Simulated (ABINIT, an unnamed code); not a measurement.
LiF (Griceite), treated twice.

The structure is cubic, space group Fm-3m (No. 225). Conventional cell: a = 4.028 Å, b = 4.028 Å, c = 4.028 Å, α = 90.00°, β = 90.00°, γ = 90.00°. Nearest to Li lie 6 F at 2.01 Å. Nearest to F lie 6 Li at 2.01 Å. Farther neighbours and most contacts between anions are not listed.

```xyz
2
Lattice="0.0000 2.0140 2.0140 2.0140 0.0000 2.0140 2.0140 2.0140 0.0000" Properties=species:S:1:pos:R:3 pbc="T T T"
Li    0.0000    0.0000    0.0000
F     2.0140    2.0140    2.0140
```

The cell and positions come from the Crystallography Open Database and are kept as given unless a step says otherwise.

The first (ABINIT, G0W0 on LDA, norm-conserving files, 6×6×6 mesh, 24 bands, screening to 141.5 eV, Godby-Needs plasmon pole) moved the gap on the mesh from 8.86 eV to 13.53 eV.

Question: What gap does the second give (ABINIT, G0W0 on LDA, norm-conserving files, 6×6×6 mesh, 53 bands, screening to 217.7 eV, Godby-Needs plasmon pole)?

13.58 eV, that is +0.05 eV from the first. More bands and a higher cutoff deepen the correlation part, unequally for the two edges.

In the G0W0 run levels were corrected at 1 k point alone, so a gap called «on the mesh» is the least over those, and an edge elsewhere would be missed.

Measured cost of this study's runs, whether or not they are used above (ABINIT, LDA, LiF, 2 atoms, cutoff 36 Ha), all on 1 thread of Arm Neoverse V1, shared host:

| run | k-mesh | bands | screening cutoff | frequencies | wall time |
| --- | --- | --- | --- | --- | --- |
| SCF | 8×8×8 | – | – | – | 8 s |
| states at fixed density | 6×6×6 | 57 | – | – | 16 s |
| screening | 6×6×6 | 24 | 5.2 Ha | plasmon pole | 14 s |
| G0W0 self-energy | 6×6×6 | 24 | 5.2 Ha | plasmon pole | 2.4 s |
| screening | 6×6×6 | 53 | 8 Ha | plasmon pole | 65 s |
| G0W0 self-energy | 6×6×6 | 53 | 8 Ha | plasmon pole | 6.3 s |

Each time is that of one step. Some steps read the files of earlier runs, which need not all be listed here.

[Paths, hosts, dates, memory and timing lines, banners, echoed tables and standing remarks are left out of the program output.]

[Logs are printed without paths, hosts, clocks, repeated set-up lines and the standing remarks that a program may print on its own settings, such as how far it seeks lower states.]

[Runs of the session that timed out or met a known fault of the program may be left out.]

[Hosts, paths, dates, database ids (printed as entryN), source tags and the programs' standing remarks are cut or masked in the printed files.]

[G0W0 gaps are taken among the corrected bands and points alone; a level outside them can change the order at an edge.]

[Where the unnamed code stands beside ABINIT at settings called matched, ABINIT's density can come from a denser mesh and the files from another edition; pairs whose starting gaps differed by over 0.03 eV were left out, so agreement reads better than it is.]
